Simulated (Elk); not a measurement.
# Electronic dielectric constant and effective electron number of zinc-blende AlN from a coarse absorption table

## What is wanted

Waveguide and coating design with cubic aluminium nitride needs the electronic dielectric constant ε∞ and the refractive index in the transparent range, here at the 1064 nm laser line. Both follow from the absorption ε₂ at higher photon energies. A computed spectrum always stops somewhere, so this memo also asks how much the transitions above its end can still add.

The phase is zinc-blende, where ε is a single number for all directions. The response of the lattice, which matters for capacitance at low frequency, is not included.

## From causality to two sums

The polarisation at a given time depends only on earlier fields. With a response function χ(τ) that vanishes for τ < 0,

ε(ω) − 1 = ∫₀^∞ χ(τ) e^(iωτ) dτ

For Im ω > 0 the exponential decays, so ε − 1 is analytic in the upper half plane. We integrate (ε(ω′) − 1)/(ω′ − ω) along the real axis, pass the pole on a small half circle above it, and close the path by a large arc that contributes nothing. The total is zero:

P∫₋∞^∞ (ε(ω′) − 1)/(ω′ − ω) dω′ = iπ (ε(ω) − 1)

The imaginary part of this equation gives ε₁ from ε₂. Because χ(τ) is real, ε₂ is odd, and the negative frequencies fold onto the positive ones through 1/(ω′ − ω) + 1/(ω′ + ω) = 2ω′/(ω′² − ω²):

ε₁(ω) − 1 = (2/π) P∫₀^∞ ω′ε₂(ω′)/(ω′² − ω²) dω′

At ω = 0, with E = ħω′, the weight becomes 1/E:

ε₁(0) = 1 + (2/π) ∫₀^∞ (ε₂/E) dE

Far above all absorption, the denominator tends to −ω², so ε₁ − 1 → −(2/πω²) ∫ω′ε₂ dω′. There the electrons move as if free. In a field F, m₀ẍ = −eF gives x = eF/(m₀ω²), and the polarisation −nex leads to ε₁ = 1 − ω_p²/ω² with ω_p² = ne²/(ε₀m₀). Equating the two forms gives the f-sum rule:

∫₀^∞ E ε₂ dE = (π/2)(ħω_p)²

Cut off at E_max, this integral defines the effective electron number:

N_eff = N (2/π) ∫₀^E_max E ε₂ dE / (ħω_p)²

Above E_max, ε₂/E = Eε₂/E² is at most Eε₂/E_max². The rest of the strength can therefore add no more than

δε_max = (ħω_p)² (1 − N_eff/N)/E_max²

Here N counts the valence electrons only. The exact rule includes the cores. The valence share can slightly exceed the valence count, because core electrons cannot enter filled valence states, so the bound is slightly soft.

## Working

| quantity | symbol | value | unit | origin |
| --- | --- | --- | --- | --- |
| volume of the cell | V | 20.83 | Å³ | from the cell |
| valence electrons in the cell: 1 Al × 3 + 1 N × 5 | N | 8 | – | counted from the periodic table |
| origin of the cell | cell | relaxed in a database (semilocal DFT) | – | structure |
| k-point mesh of the calculation | k | 13×13×13 | – | setting of the run |
| Lorentzian broadening of the spectrum | η | 0.1 | eV | setting of the run |
| width of the energy bins | ΔE | 1 | eV | chosen condition |
| upper end of the table | E_max | 14 | eV | chosen condition |
| wavelength | λ | 1064 | nm | chosen condition |

Constants: ħ^2/2m_0 = 3.81 eV Å²; e^2/4πε_0 = 14.4 eV Å; hc = 1239.8 eV nm.

The starting structure came from the Materials Project. The valence-electron density is

n = N/V = 8/20.83 Å³ = 0.3841 Å⁻³

and the plasma energy follows:

ħω_p = √(8πn · e²/4πε₀ · ħ²/2m₀) = √(9.653 Å⁻³ × 14.4 eV Å × 3.81 eV Å²) = 23.01 eV

The absorption was computed with PBEsol for independent particles, without local fields, and averaged over bins 1 eV wide.

mean of ε₂ in each bin, with the two integrands at the bin's centre (computed: Elk 11.2.3, DFT, PBEsol, all-electron APW+lo, Dirac cores, scalar-relativistic bands, independent-particle optical response without local fields):

| E (eV) | mean ε₂ | ε₂/E (1/eV) | E·ε₂ (eV) |
| --- | --- | --- | --- |
| 2.5 | 0.0407 | 0.0163 | 0.102 |
| 3.5 | 0.100 | 0.0286 | 0.350 |
| 4.5 | 0.754 | 0.168 | 3.39 |
| 5.5 | 3.04 | 0.553 | 16.7 |
| 6.5 | 5.73 | 0.882 | 37.2 |
| 7.5 | 7.46 | 0.995 | 56.0 |
| 8.5 | 4.71 | 0.554 | 40.0 |
| 9.5 | 4.39 | 0.462 | 41.7 |
| 10.5 | 4.60 | 0.438 | 48.3 |
| 11.5 | 5.74 | 0.499 | 66.0 |
| 12.5 | 5.51 | 0.441 | 68.9 |
| 13.5 | 3.51 | 0.260 | 47.4 |

The sums below use the quotients and products before rounding; adding the printed entries changes only the last digit, by one or two.

Σ ε₂/E = 5.296 eV⁻¹

Σ Eε₂ = 426.1 eV

The table alone gives

ε_table = 1 + (2/π) × 5.296 eV⁻¹ × 1 eV = 4.372

N_eff = 8 × (2/π) × 426.1 eV × 1 eV/(23.01 eV)² = 4.10

The remaining strength can add at most

δε_max = (23.01 eV)² × (1 − 4.10/8)/(14 eV)² = 1.32

If only the counted electrons respond, ε∞ lies between 4.372 and 5.69. Taking half the bound is a guess at where the missing strength sits:

ε∞ ≈ 4.372 + 1.32/2 = 5.032

The mean transition energy within the table is

Ē = √(426.1 eV/5.296 eV⁻¹) = 8.97 eV

For the refractive index, the photon energy is

E₀ = hc/λ = 1239.8 eV nm/1064 nm = 1.165 eV

Dividing each Eε₂ by E² − E₀² and adding the quotients gives 5.430 eV⁻¹. The tail lies so far above E₀ that its static value serves:

n(λ) = √(1 + (2/π) × 5.430 eV⁻¹ × 1 eV + 1.32/2) = 2.262

| step | symbol | value | unit |
| --- | --- | --- | --- |
| valence-electron density | n | 0.3841 | 1/Å³ |
| free-electron plasma energy | ħω_p | 23.01 | eV |
| sum of the column ε₂/E | Σε_2/E | 5.296 | 1/eV |
| sum of the column E·ε₂ | ΣEε_2 | 426.1 | eV |
| dielectric constant from the table | ε_table | 4.372 | – |
| electrons that have responded up to the end of the table | N_eff | 4.10 | – |
| most that the remaining counted electrons can add | δε_max | 1.32 | – |
| table plus half of that bound | ε_∞^est | 5.032 | – |
| mean transition energy of the table | Ē | 8.97 | eV |
| photon energy | E_0 | 1.165 | eV |
| sum of E·ε₂/(E² − E₀²) over the bins | ΣEε_2/(E^2 - E_0^2) | 5.430 | 1/eV |
| refractive index at that wavelength | n(λ) | 2.262 | – |

## Comparison with the full sum

The reference is the same program's sum over transitions at the same level of theory. It tests the coarse integration and the tail, not the physics of the spectrum.

| quantity | model | reference value | unit | model less reference |
| --- | --- | --- | --- | --- |
| dielectric constant, table plus half the bound, against the program's sum over transitions (independent particles, no local fields) | 5.032 | 4.785 (a) | – | +0.25 (+5.2 %) |
| dielectric constant from the table alone | 4.372 | 4.785 (a) | – | −0.41 (−8.6 %) |
| refractive index, against the root of the program's ε₁ at that photon energy | 2.262 | 2.206 (a) | – | +0.056 (+2.5 %) |

(a) Full calculation: Elk 11.2.3, DFT, PBEsol, all-electron APW+lo, Dirac cores, scalar-relativistic bands, independent-particle optical response without local fields.

The guessed tail is the main cause of the overestimate. The reference exceeds the table by 0.41, about a third of the bound, whereas 0.66 was added. The reference also ends with its computed empty bands, but these reach so high, about 80 eV, that by the same bound the strength beyond them could add only a few hundredths.

The other errors are smaller:

- **Bin width.** If ε₂ has slope s within a bin, using 1/E at the centre changes that bin's integral by about s(ΔE)³/(12E²). With slopes read from neighbouring bins, this stays below 0.01 even at the steep edge.
- **Broadening.** The first two rows lie below the smallest direct gap of the calculation and hold only Lorentzian tails of higher transitions. Together they contribute only about 0.03 to ε.

The index repeats the same test: since n goes as √ε, its relative miss is about half as large.

## Answer and doubt

By hand, ε∞ is 5.0 with an uncertainty of 0.7 from the tail, and the index at 1064 nm is 2.262. The effective electron number up to 14 eV is 4.10, out of eight valence electrons in the cell. The transitions above 14 eV can add at most 1.32 to ε∞; in the full sum they add about 0.4. For design, the full sum's 4.785 and its index of 2.206 are the better computed values.

Their doubt as predictions for a real film is a separate matter. Semilocal transition energies are too low, which raises ε∞, and neglecting local fields usually raises it too. The missing electron–hole attraction acts the other way. How far these errors cancel is not tested here, so the agreement above says nothing about the accuracy for a film.

To do better, the table should be continued to several tens of eV, which the computed bands already allow, until N_eff levels off near eight. A prediction for films needs corrected transition energies, local fields and electron–hole interaction, or ellipsometry on a film known to be zinc-blende.

## What the miss says about AlN

About half of the valence oscillator strength lies below 14 eV, yet it supplies roughly nine tenths of the reference value of ε∞ − 1. N_eff measures this strength; it does not mean that four particular electrons respond and four do not.

A tail of one third of the bound places the missing strength, through the 1/E² weight, at an average of roughly 25 eV. This fits the electronic structure. The nitrogen 2s band lies so deep that its transitions to empty states begin only above the table. Those electrons are nominally two of the eight, though their share of the strength need not be two, because transitions from 2s into the filled 2p-like bands are blocked. The rest of the tail must come from the upper valence bands, whose absorption is still strong in the last bin.

The gap of zinc-blende AlN is indirect, but this hardly affects the result: phonon-assisted absorption at the edge is absent from the spectrum and too weak to matter in the sum. The dielectric constant is set by the strong direct transitions well above the edge, with the largest contributions between 6 and 8 eV.

Measured cost of this study's runs, whether or not they are used above (Elk, PBEsol, LAPW, AlN, 2 atoms), all on 4 threads of Arm Neoverse V1, shared host:

| run | k-mesh | runs | wall time |
| --- | --- | --- | --- |
| SCF | 13×13×13 | 4 | 12 to 22 s each |
| SCF | 18×18×18 | 2 | 30 to 35 s each |
| independent-particle spectrum | 13×13×13 | 1 | 4.6 s |

Each time is that of one step. Some steps read the files of earlier runs, which need not all be listed here.
